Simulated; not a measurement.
# AlP (F-43m): energy less the reference against strain, fitted and tested on a withheld row

The database entry behind the starting cell differs from later determinations by our own check (0.1 to 0.3 % short, probably kX units), so it need not match the best structure at ambient conditions.

System: AlP (F-43m), 1 Al and 1 P in the cell. From the study “AlP (F-43m): modes against biaxial strain in the (001) plane”.

Method: DFT PBE, scalar-relativistic, plane waves, PAW; PAW set soft_1. Settings shared by all rows: cutoff 420 eV. Only the zone centre was solved, so an instability at another wavevector cannot show here.

Stress is positive in compression; energies are extrapolated to zero smearing, and E0 is that at rest; the axis is the normal of the plane; the edges not held and the atoms are relaxed in each cell.

The table, with one value held back:

| strain (%) | energy less the reference (meV/atom) |
| --- | --- |
| -4 | 28.69 |
| -3 | 15.83 |
| -2 | ? |
| -1 | 1.70 |
| 0 | 0.00 |
| 1 | 1.62 |
| 2 | 6.35 |
| 3 | 14.01 |
| 4 | 24.42 |

**Question.** What energy less the reference should the row at strain = -2 % hold? Fit a suitable law to the other rows.

**Law.** Counted from rest, the energy starts with the square of the strain, and a cubic term holds the first anharmonic part. In symbols, E = c2 x² + c3 x³, x in %, with energy less the reference in meV/atom.

**Fit.** Least squares on 7 rows gives c2 = 1.6591 and c3 = -0.033429.

| strain (%) | computed | fit | computed − fit |
| --- | --- | --- | --- |
| -4 | 28.69 | 28.685 | 0.005 |
| -3 | 15.83 | 15.834 | -0.004 |
| -1 | 1.70 | 1.693 | 0.007 |
| 1 | 1.62 | 1.626 | -0.006 |
| 2 | 6.35 | 6.369 | -0.019 |
| 3 | 14.01 | 14.029 | -0.019 |
| 4 | 24.42 | 24.406 | 0.014 |

The cubic term is negative, so stretching costs less than compression of the same size.

**Prediction.** At strain = -2 % the law predicts 6.904 meV/atom. The computed value is 6.90 meV/atom, within one unit of its last digit of the prediction. The row lies between fitted rows, so this is an interpolation. The miss is of the size of the rounding of the printed values.

Wall times in the study that this comes from, which may hold more runs than are used here (PBE, AlP, 2 atoms, cutoff 420 eV), all on 4 threads of Arm Neoverse V1, shared host:

| run | k-mesh | runs | wall time |
| --- | --- | --- | --- |
| cell relaxation | 8×8×8 | 1 | 1.8 s |
| cell relaxation | 12×12×12 | 9 | 1.9 to 7.4 s each |
| DFPT phonons | 12×12×12 | 9 | 17 to 62 s each |

[Hosts, paths, dates, database ids (printed as entryN), source tags and the programs' standing remarks are cut or masked in the printed files.]
